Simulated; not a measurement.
# BN: band edges against volume, part 2 of 3

How do the gap and the masses of BN follow its volume? The cell was relaxed beforehand at this level; its volume lies 0.7 % under that of the starting entry.

DFT r2SCAN, scalar-relativistic, plane waves, PAW; PAW set soft_1.

So far, gap (eV): step 4 (band edges, V/V0 = 1) 4.24; step 6 (cell volume -2.0 %) 4.14.

**8. Band edges, V/V0 = 1.02**

Input file input.yaml:

```yaml
crystal:
  lattice:
    - [0.0, 3.5459483587, 2.1646927432]
    - [1.2507605736, 0.0, 2.1646927432]
    - [1.2507605736, 3.5459483587, 0.0]
  atoms:
    - { symbol: B, position: [6.74731e-05, 6.74731e-05, 0.9999325269] }
    - { symbol: "N", position: [0.6666325269, 0.6666325269, 0.3333674731] }
kpoints:
  mp_grid: { grid: [8, 8, 8] }
hamiltonian:
  xc: r2scan
  pseudopotentials: { kind: paw, paw: { folder: soft_1 } }
scf:
  occupations: { method: gaussian, width: 0.01 }
  n_extra_bands: 8
output:
  eigenvalues: true
  eigenstates:
    kpoints:
      - [0.0, 0.5, 0.5]
      - [0.0, 0.501592518, 0.501592518]
      - [0.004514842, 0.5, 0.504514842]
      - [0.002756172, 0.502756172, 0.5]
      - [0.003192475, 0.50112608, 0.504318555]
      - [-0.003192475, 0.50112608, 0.497933605]
      - [0.001948908, 0.503074988, 0.50112608]
      - [-0.001948908, 0.499177172, 0.50112608]
      [... 98 more points cut here ...]
basis:
  ecutwfc: 600.0
checkpoint:
  read: start.run
  write: ck
  compress: false
  write_wavefunctions: false
  write_every: 100000
```

Launch:

```sh
dft run input.yaml --threads 4 --pin off --max-ram 9216MiB --backend cpu --events-out ev --progress --plain --runs-dir out
```

Numbers of over 12 decimals in the logs are rounded to 6 here.

Output:

```text
[...]
Crystal: 2 atoms, lattice volume = 19.201 Å³
Basis set: ecut = 600 eV, 627 PW (Γ), exchange–correlation on 144×80×128 points (64 copies of the dense FFT grid, shifted against one another)
Bands: 12, of which v1, the nominal top of the filled ones, is band 4 counted from 1 (3 counted from 0)
Symmetry: 4 space group operations
[...]
k-points: 95 of 512 (time reversal used)
[...]
Fermi energy:    6.119654 eV
[...]
--- Band table (eV; the first three rows and the last of 95) ---
  k-point 0: bands = [-14.9468, -0.7651, 2.4856, 2.4867, 9.0267, 16.2683, 16.3306, 18.0830, ... 4 higher]
  k-point 1: bands = [-14.6253, -0.4378, 1.2277, 1.9192, 9.7227, 16.1448, 16.9368, 17.6448, ... 4 higher]
  k-point 2: bands = [-13.7111, -1.4746, 0.5344, 0.7981, 11.3691, 14.2667, 15.8770, 21.0161, ... 4 higher]
  k-point 94: bands = [-11.7140, -5.5089, -0.4360, 3.3663, 10.3125, 13.9822, 16.6665, 18.2335, ... 4 higher]
[key lines of the parts left out:]
SCF converged after 2 iterations
Free energy (F): -544.129308 eV
```

The job ended after 2.9 s (4 threads of Arm Neoverse V1, shared host; peak memory 0.38 GiB; 11 s of CPU time).

Principal masses from central differences at 0.008 and 0.03 1/Å; none where several bands meet, where no mass tensor could be fitted or where the gap at the point is too small for a parabola. Band extrema:

```
      band               point   k1      k2       k3  valleys in the zone  degeneracy  E - E_VBM (eV)  direct gap there (eV)  m1 (m_e)  m2 (m_e)  m3 (m_e)  DOS mass of one valley (m_e)  conductivity mass (m_e)  non-parabolicity (1/eV)
conduction                   T    0     0.5      0.5                    1           1           4.328                  5.833     0.224     0.815      2.45                         0.765                    0.492                        -
   valence  (-0.5,-0.65,-0.15)  0.5  0.3543  -0.1457                    2           1               0                  5.609     0.657     0.749      2.96                          1.13                    0.939                        -
```

The gap is 4.328 eV, +91 meV against the first member of the series.

**9. Cell, V/V0 = 0.96**

The cell differs from the one that the last finished run ended in (a 4.154 → 4.041 Å, b 2.500 → 2.465 Å, c 3.760 → 3.647 Å, β 36.4 → 37.0°, γ 63.2 → 62.8°).

input.yaml, the sections that differ from step 8:

```yaml
crystal:
  lattice:
    - [0.0, 3.4317822395, 2.1345389224]
    - [1.2335311222, 0.0, 2.1345389224]
    - [1.2335311222, 3.4317822395, 0.0]
  atoms:
    - { symbol: B, position: [7.59567e-05, 7.59567e-05, 0.9999240433] }
    - { symbol: "N", position: [0.6666240433, 0.6666240433, 0.3333759567] }
scf:
  occupations: { method: gaussian, width: 0.02 }
output:
  forces: true
  stress: true
  eigenvalues: true
relax:
  adjacent_minimum: "off"
  f_tol: 0.001
  max_steps: 60
  cell: { stress_tol: 0.02, fix: [volume] }
# kpoints, hamiltonian, basis: as in step 8
# checkpoint: removed
```

Output:

```text
[...]
Crystal: 2 atoms, lattice volume = 18.072 Å³
Basis set: ecut = 600 eV, 597 PW (Γ), exchange–correlation on 144×80×120 points (64 copies of the dense FFT grid, shifted against one another)
Bands: 8, of which v1, the nominal top of the filled ones, is band 4 counted from 1 (3 counted from 0)
Symmetry: 4 space group operations
[...]
k-points: 95 of 512 (time reversal used)
[...]
--- Band table (eV; the first three rows and the last of 95) ---
[...]
--- Relaxed structure (5 steps of the walk, 5 accepted, 1 SCFs on fresh bases) ---
[...]
cell:  # Å, volume = 18.0719 Å³
    - [8.935065086822393e-18, 3.346068, 2.161250]
    - [1.249494, 0, 2.161250]
    - [1.249494, 3.346068, 5.163494911156589e-18]
  atoms:
    - { symbol: B, position: [0.000101634, 0.000101634, 0.999898] }
    - { symbol: N, position: [0.666598, 0.666598, 0.333402] }
[key lines of the parts left out:]
SCF converged after 5 iterations
Free energy (F): -544.127597 eV
Fermi energy:    6.686230 eV
P = ⅓ Tr σ = 1.0100 GPa (10.100 kbar)
```

The job ended after 11 s (4 threads; peak memory 0.41 GiB).

The steps of the relaxation:

```
step  energy less that of the first step (eV)  largest force component (eV/Å)  pressure (GPa)  volume (Å³)
   1                                   0.0000                          0.0012           10.46        18.07
   2                                  -0.0188                          0.0030            4.40        18.07
   3                                  -0.0216                          0.0035            1.02        18.07
   4                                  -0.0216                          0.0018            1.01        18.07
   5                                  -0.0216                          0.0001            1.01        18.07
  6*                                  -0.0217                          0.0001            1.01        18.07
```

Relaxation steps marked * repeat the geometry before them on a plane-wave basis chosen anew for their cell, so energy and pressure can jump there.

The run keeps the 4 symmetry operations that it works with, so distortions that break them were not tested.

```
conventional cell, symmetrised  before  after  change
                         a (Å)   2.467  2.499  +1.3 %
                         b (Å)   6.864  6.692  -2.5 %
                         c (Å)   4.269  4.323  +1.3 %
              volume (Å³/atom)    9.04   9.04  -0.0 %
```

Final coordinates:

```cif
data_structure
_symmetry_space_group_name_H-M 'P 1'
_symmetry_Int_Tables_number 1
_cell_length_a 3.9834
_cell_length_b 2.4964
_cell_length_c 3.5718
_cell_angle_alpha 79.916
_cell_angle_beta 38.100
_cell_angle_gamma 61.984
_cell_volume 18.07
loop_
_atom_site_label
_atom_site_type_symbol
_atom_site_fract_x
_atom_site_fract_y
_atom_site_fract_z
_atom_site_occupancy
B1 B 0.00010 0.00010 0.99990 1
N2 N 0.66660 0.66660 0.33340 1
```

The pressure is 1.01 GPa.

The cell shrank by 0.0 % in volume.

**10. Band edges, V/V0 = 0.96**

Input file input.yaml:

```yaml
crystal:
  lattice:
    - [0.0, 3.3460684061, 2.1612500322]
    - [1.2494937379, 0.0, 2.1612500322]
    - [1.2494937379, 3.3460684061, 0.0]
  atoms:
    - { symbol: B, position: [0.0001016336, 0.0001016336, 0.9998983664] }
    - { symbol: "N", position: [0.6665983664, 0.6665983664, 0.3334016336] }
kpoints:
  mp_grid: { grid: [8, 8, 8] }
hamiltonian:
  xc: r2scan
  pseudopotentials: { kind: paw, paw: { folder: soft_1 } }
scf:
  occupations: { method: gaussian, width: 0.01 }
  n_extra_bands: 8
output:
  eigenvalues: true
  eigenstates:
    kpoints:
      - [0.0, 0.5, 0.5]
      - [0.0, 0.501590905, 0.501590905]
      - [0.004260347, 0.5, 0.504260347]
      - [0.002751789, 0.502751789, 0.5]
      - [0.00301252, 0.50112494, 0.50413746]
      - [-0.00301252, 0.50112494, 0.49811242]
      - [0.001945809, 0.503070748, 0.50112494]
      - [-0.001945809, 0.499179131, 0.50112494]
      [... 98 more points cut here ...]
basis:
  ecutwfc: 600.0
checkpoint:
  read: start.run
  write: ck
  compress: false
  write_wavefunctions: false
  write_every: 100000
```

Output:

```text
[...]
Crystal: 2 atoms, lattice volume = 18.072 Å³
Basis set: ecut = 600 eV, 581 PW (Γ), exchange–correlation on 128×80×120 points (64 copies of the dense FFT grid, shifted against one another)
Bands: 12, of which v1, the nominal top of the filled ones, is band 4 counted from 1 (3 counted from 0)
Symmetry: 4 space group operations
[...]
k-points: 95 of 512 (time reversal used)
[...]
Fermi energy:    6.686204 eV
[...]
--- Band table (eV; the first three rows and the last of 95) ---
  k-point 0: bands = [-14.4023, 0.1261, 3.1126, 3.1163, 9.9985, 16.9082, 17.0080, 18.8968, ... 4 higher]
  k-point 1: bands = [-14.0750, 0.4191, 1.8563, 2.5447, 10.7266, 16.8243, 17.6816, 18.3013, ... 4 higher]
  k-point 2: bands = [-13.1445, -0.8553, 1.3106, 1.4202, 12.3386, 14.9751, 16.6275, 21.6822, ... 4 higher]
  k-point 94: bands = [-11.1325, -4.9546, 0.1836, 4.1665, 11.2503, 14.6650, 17.5423, 19.3044, ... 4 higher]
[key lines of the parts left out:]
SCF converged after 2 iterations
Free energy (F): -544.127597 eV
```

Elapsed: 3 s, on 4 threads; peak memory 0.35 GiB.

Principal masses from central differences at 0.008 and 0.03 1/Å; none where several bands meet, where no mass tensor could be fitted or where the gap at the point is too small for a parabola. Band extrema:

```
      band             point   k1      k2       k3  valleys in the zone  degeneracy  E - E_VBM (eV)  direct gap there (eV)  m1 (m_e)  m2 (m_e)  m3 (m_e)  DOS mass of one valley (m_e)  conductivity mass (m_e)  non-parabolicity (1/eV)
conduction                 T    0     0.5      0.5                    1           1           4.034                  5.792     0.216      0.74      2.25                         0.711                    0.467                        -
   valence  (0.5,0.36,-0.14)  0.5  0.3616  -0.1384                    2           1               0                  5.723     0.664     0.793       2.1                          1.03                    0.925                        -
```

The gap is 4.034 eV, -202 meV against the first member of the series.

**11. Cell, V/V0 = 1.04**

The cell differs from the one that the last finished run ended in (a 3.983 → 4.151 Å, b 2.496 → 2.532 Å, c 3.572 → 3.745 Å, α 79.9 → 80.3°, β 38.1 → 37.0°, γ 62.0 → 62.8°).

input.yaml, the sections that differ from step 10:

```yaml
crystal:
  lattice:
    - [0.0, 3.5245777157, 2.1922569075]
    - [1.2668858341, 0.0, 2.1922569075]
    - [1.2668858341, 3.5245777157, 0.0]
  atoms:
    - { symbol: B, position: [7.59567e-05, 7.59567e-05, 0.9999240433] }
    - { symbol: "N", position: [0.6666240433, 0.6666240433, 0.3333759567] }
scf:
  occupations: { method: gaussian, width: 0.02 }
output:
  forces: true
  stress: true
  eigenvalues: true
relax:
  adjacent_minimum: "off"
  f_tol: 0.001
  max_steps: 60
  cell: { stress_tol: 0.02, fix: [volume] }
# kpoints, hamiltonian, basis: as in step 10
# checkpoint: removed
```

Output:

```text
[...]
Crystal: 2 atoms, lattice volume = 19.578 Å³
Basis set: ecut = 600 eV, 655 PW (Γ), exchange–correlation on 144×96×120 points (64 copies of the dense FFT grid, shifted against one another)
Bands: 8, of which v1, the nominal top of the filled ones, is band 4 counted from 1 (3 counted from 0)
Symmetry: 4 space group operations
[...]
k-points: 95 of 512 (time reversal used)
[...]
--- Relaxed structure (4 steps of the walk, 4 accepted, 1 SCFs on fresh bases) ---
[...]
cell:  # Å, volume = 19.5779 Å³
    - [0, 3.613751, 2.165353]
    - [1.250976, 1.5473028996640395e-18, 2.165353]
    - [1.250976, 3.613751, 2.4876597724182967e-18]
  atoms:
    - { symbol: B, position: [6.00758838649486e-5, 6.007588386505962e-5, 0.999940] }
    - { symbol: N, position: [0.666640, 0.666640, 0.333360] }
[key lines of the parts left out:]
SCF converged after 5 iterations
Free energy (F): -544.128233 eV
Fermi energy:    5.946862 eV
P = ⅓ Tr σ = -0.5729 GPa (-5.729 kbar)
```

The job ended after 11 s (4 threads; peak memory 0.44 GiB; 42 s of CPU time).

The pressure is -0.57 GPa.

**12. Band edges, V/V0 = 1.04**

Input file input.yaml:

```yaml
crystal:
  lattice:
    - [0.0, 3.6137513674, 2.1653526038]
    - [1.2509764173, 0.0, 2.1653526038]
    - [1.2509764173, 3.6137513674, 0.0]
  atoms:
    - { symbol: B, position: [6.00759e-05, 6.00759e-05, 0.9999399241] }
    - { symbol: "N", position: [0.6666399241, 0.6666399241, 0.3333600759] }
kpoints:
  mp_grid: { grid: [8, 8, 8] }
hamiltonian:
  xc: r2scan
  pseudopotentials: { kind: paw, paw: { folder: soft_1 } }
scf:
  occupations: { method: gaussian, width: 0.01 }
  n_extra_bands: 8
output:
  eigenvalues: true
  eigenstates:
    kpoints:
      - [0.0, 0.5, 0.5]
      - [0.0, 0.501592793, 0.501592793]
      - [0.004601171, 0.5, 0.504601171]
      - [0.002757013, 0.502757013, 0.5]
      - [0.003253519, 0.501126274, 0.504379794]
      - [-0.003253519, 0.501126274, 0.497872755]
      - [0.001949502, 0.503075777, 0.501126274]
      - [-0.001949502, 0.499176772, 0.501126274]
      [... 98 more points cut here ...]
basis:
  ecutwfc: 600.0
checkpoint:
  read: start.run
  write: ck
  compress: false
  write_wavefunctions: false
  write_every: 100000
```

Output:

```text
[...]
Crystal: 2 atoms, lattice volume = 19.578 Å³
Basis set: ecut = 600 eV, 639 PW (Γ), exchange–correlation on 144×80×128 points (64 copies of the dense FFT grid, shifted against one another)
Bands: 12, of which v1, the nominal top of the filled ones, is band 4 counted from 1 (3 counted from 0)
Symmetry: 4 space group operations
[...]
k-points: 95 of 512 (time reversal used)
[...]
Fermi energy:    5.946837 eV
[...]
--- Band table (eV; the first three rows and the last of 95) ---
  k-point 0: bands = [-15.1205, -1.0330, 2.2935, 2.2939, 8.7406, 16.0746, 16.1278, 17.8289, ... 4 higher]
  k-point 1: bands = [-14.8004, -0.6963, 1.0353, 1.7273, 9.4269, 15.9403, 16.7047, 17.4475, ... 4 higher]
  k-point 2: bands = [-13.8901, -1.6652, 0.2988, 0.6068, 11.0776, 14.0517, 15.6532, 20.8172, ... 4 higher]
  k-point 94: bands = [-11.8962, -5.6842, -0.6270, 3.1264, 10.0315, 13.7818, 16.4086, 17.9186, ... 4 higher]
[key lines of the parts left out:]
SCF converged after 2 iterations
Free energy (F): -544.128233 eV
```

Wall time 3 s (4 threads); peak memory 0.38 GiB; 11 s of CPU time.

Principal masses from central differences at 0.008 and 0.03 1/Å; none where several bands meet, where no mass tensor could be fitted or where the gap at the point is too small for a parabola. Band extrema:

```
      band             point   k1     k2      k3  valleys in the zone  degeneracy  E - E_VBM (eV)  direct gap there (eV)  m1 (m_e)  m2 (m_e)  m3 (m_e)  DOS mass of one valley (m_e)  conductivity mass (m_e)  non-parabolicity (1/eV)
conduction                 T    0    0.5     0.5                    1           1           4.414                  5.851     0.227     0.851      2.51                         0.786                    0.502                        -
   valence  (0.5,0.35,-0.15)  0.5  0.352  -0.148                    2           1               0                  5.578     0.658     0.733      3.35                          1.17                    0.942                        -
```

The gap is 4.414 eV, +177 meV against the first member of the series.

**13. Cell, V/V0 = 0.94**

The cell differs from the one that the last finished run ended in (a 4.213 → 4.013 Å, b 2.501 → 2.448 Å, c 3.824 → 3.621 Å, α 80.6 → 80.3°, β 35.8 → 37.0°, γ 63.6 → 62.8°).

input.yaml, the sections that differ from step 12:

```yaml
crystal:
  lattice:
    - [0.0, 3.4077829771, 2.1196115884]
    - [1.2249047482, 0.0, 2.1196115884]
    - [1.2249047482, 3.4077829771, 0.0]
  atoms:
    - { symbol: B, position: [7.59567e-05, 7.59567e-05, 0.9999240433] }
    - { symbol: "N", position: [0.6666240433, 0.6666240433, 0.3333759567] }
scf:
  occupations: { method: gaussian, width: 0.02 }
output:
  forces: true
  stress: true
  eigenvalues: true
relax:
  adjacent_minimum: "off"
  f_tol: 0.001
  max_steps: 60
  cell: { stress_tol: 0.02, fix: [volume] }
# kpoints, hamiltonian, basis: as in step 12
# checkpoint: removed
```

Output:

```text
[...]
Crystal: 2 atoms, lattice volume = 17.695 Å³
Basis set: ecut = 600 eV, 581 PW (Γ), exchange–correlation on 144×80×120 points (64 copies of the dense FFT grid, shifted against one another)
Bands: 8, of which v1, the nominal top of the filled ones, is band 4 counted from 1 (3 counted from 0)
Symmetry: 4 space group operations
[...]
k-points: 95 of 512 (time reversal used)
[...]
P = ⅓ Tr σ = 1.7392 GPa (17.392 kbar)
--- Band table (eV; the first three rows and the last of 95) ---
[...]
--- Relaxed structure (5 steps of the walk, 5 accepted, 1 SCFs on fresh bases) ---
[...]
cell:  # Å, volume = 17.6954 Å³
    - [0.0, 3.280624, 2.159549]
    - [1.248852, 0.0, 2.159549]
    - [1.248852, 3.280624, 0.0]
  atoms:
    - { symbol: B, position: [0.000117748, 0.000117748, 0.999882] }
    - { symbol: N, position: [0.666582, 0.666582, 0.333418] }
[key lines of the parts left out:]
SCF converged after 5 iterations
Free energy (F): -544.124431 eV
Fermi energy:    6.892831 eV
```

Run time: 12 s. Hardware: 4 threads; peak memory 0.41 GiB.

The pressure is 1.74 GPa.

**14. Band edges, V/V0 = 0.94**

Input file input.yaml:

```yaml
crystal:
  lattice:
    - [0.0, 3.2806238544, 2.1595494301]
    - [1.2488519174, 0.0, 2.1595494301]
    - [1.2488519174, 3.2806238544, 0.0]
  atoms:
    - { symbol: B, position: [0.0001177483, 0.0001177483, 0.9998822517] }
    - { symbol: "N", position: [0.6665822517, 0.6665822517, 0.3334177483] }
kpoints:
  mp_grid: { grid: [8, 8, 8] }
hamiltonian:
  xc: r2scan
  pseudopotentials: { kind: paw, paw: { folder: soft_1 } }
scf:
  occupations: { method: gaussian, width: 0.01 }
  n_extra_bands: 8
output:
  eigenvalues: true
  eigenstates:
    kpoints:
      - [0.0, 0.5, 0.5]
      - [0.0, 0.501590088, 0.501590088]
      - [0.00417702, 0.5, 0.50417702]
      - [0.002749624, 0.502749624, 0.5]
      - [0.002953599, 0.501124362, 0.504077961]
      - [-0.002953599, 0.501124362, 0.498170763]
      - [0.001944278, 0.503068639, 0.501124362]
      - [-0.001944278, 0.499180084, 0.501124362]
      [... 98 more points cut here ...]
basis:
  ecutwfc: 600.0
checkpoint:
  read: start.run
  write: ck
  compress: false
  write_wavefunctions: false
  write_every: 100000
```

Output:

```text
[...]
Crystal: 2 atoms, lattice volume = 17.695 Å³
Basis set: ecut = 600 eV, 573 PW (Γ), exchange–correlation on 128×80×120 points (64 copies of the dense FFT grid, shifted against one another)
Bands: 12, of which v1, the nominal top of the filled ones, is band 4 counted from 1 (3 counted from 0)
Symmetry: 4 space group operations
[...]
k-points: 95 of 512 (time reversal used)
[...]
Fermi energy:    6.892805 eV
[...]
--- Band table (eV; the first three rows and the last of 95) ---
  k-point 0: bands = [-14.2129, 0.4558, 3.3402, 3.3451, 10.3648, 17.1428, 17.2591, 19.1875, ... 4 higher]
  k-point 1: bands = [-13.8831, 0.7351, 2.0848, 2.7715, 11.1044, 17.0750, 17.9476, 18.5438, ... 4 higher]
  k-point 2: bands = [-12.9454, -0.6315, 1.5937, 1.6466, 12.6940, 15.2361, 16.9078, 21.9295, ... 4 higher]
  k-point 94: bands = [-10.9264, -4.7602, 0.4070, 4.4633, 11.5973, 14.9231, 17.8719, 19.7085, ... 4 higher]
[key lines of the parts left out:]
SCF converged after 2 iterations
Free energy (F): -544.124431 eV
```

Run time: 2.9 s. Hardware: 4 threads; peak memory 0.36 GiB.

Principal masses from central differences at 0.008 and 0.03 1/Å; none where several bands meet, where no mass tensor could be fitted or where the gap at the point is too small for a parabola. Band extrema:

```
      band             point   k1      k2       k3  valleys in the zone  degeneracy  E - E_VBM (eV)  direct gap there (eV)  m1 (m_e)  m2 (m_e)  m3 (m_e)  DOS mass of one valley (m_e)  conductivity mass (m_e)  non-parabolicity (1/eV)
conduction                 T    0     0.5      0.5                    1           1           3.922                  5.785     0.214     0.718      2.19                         0.695                    0.459                        -
   valence  (0.5,0.36,-0.14)  0.5  0.3649  -0.1351                    2           1               0                  5.776     0.664     0.819      1.87                          1.01                     0.92                        -
```

The gap is 3.922 eV, -314 meV against the first member of the series.

[end of part 2 of 3]

[Launcher and loader lines and one remark on files are left out of these logs.]

[Logs are printed without paths, hosts, clocks, repeated set-up lines and the standing remarks that a program may print on its own settings, such as how far it seeks lower states.]

[Hosts, paths, dates, database ids (printed as entryN), source tags and the programs' standing remarks are cut or masked in the printed files.]
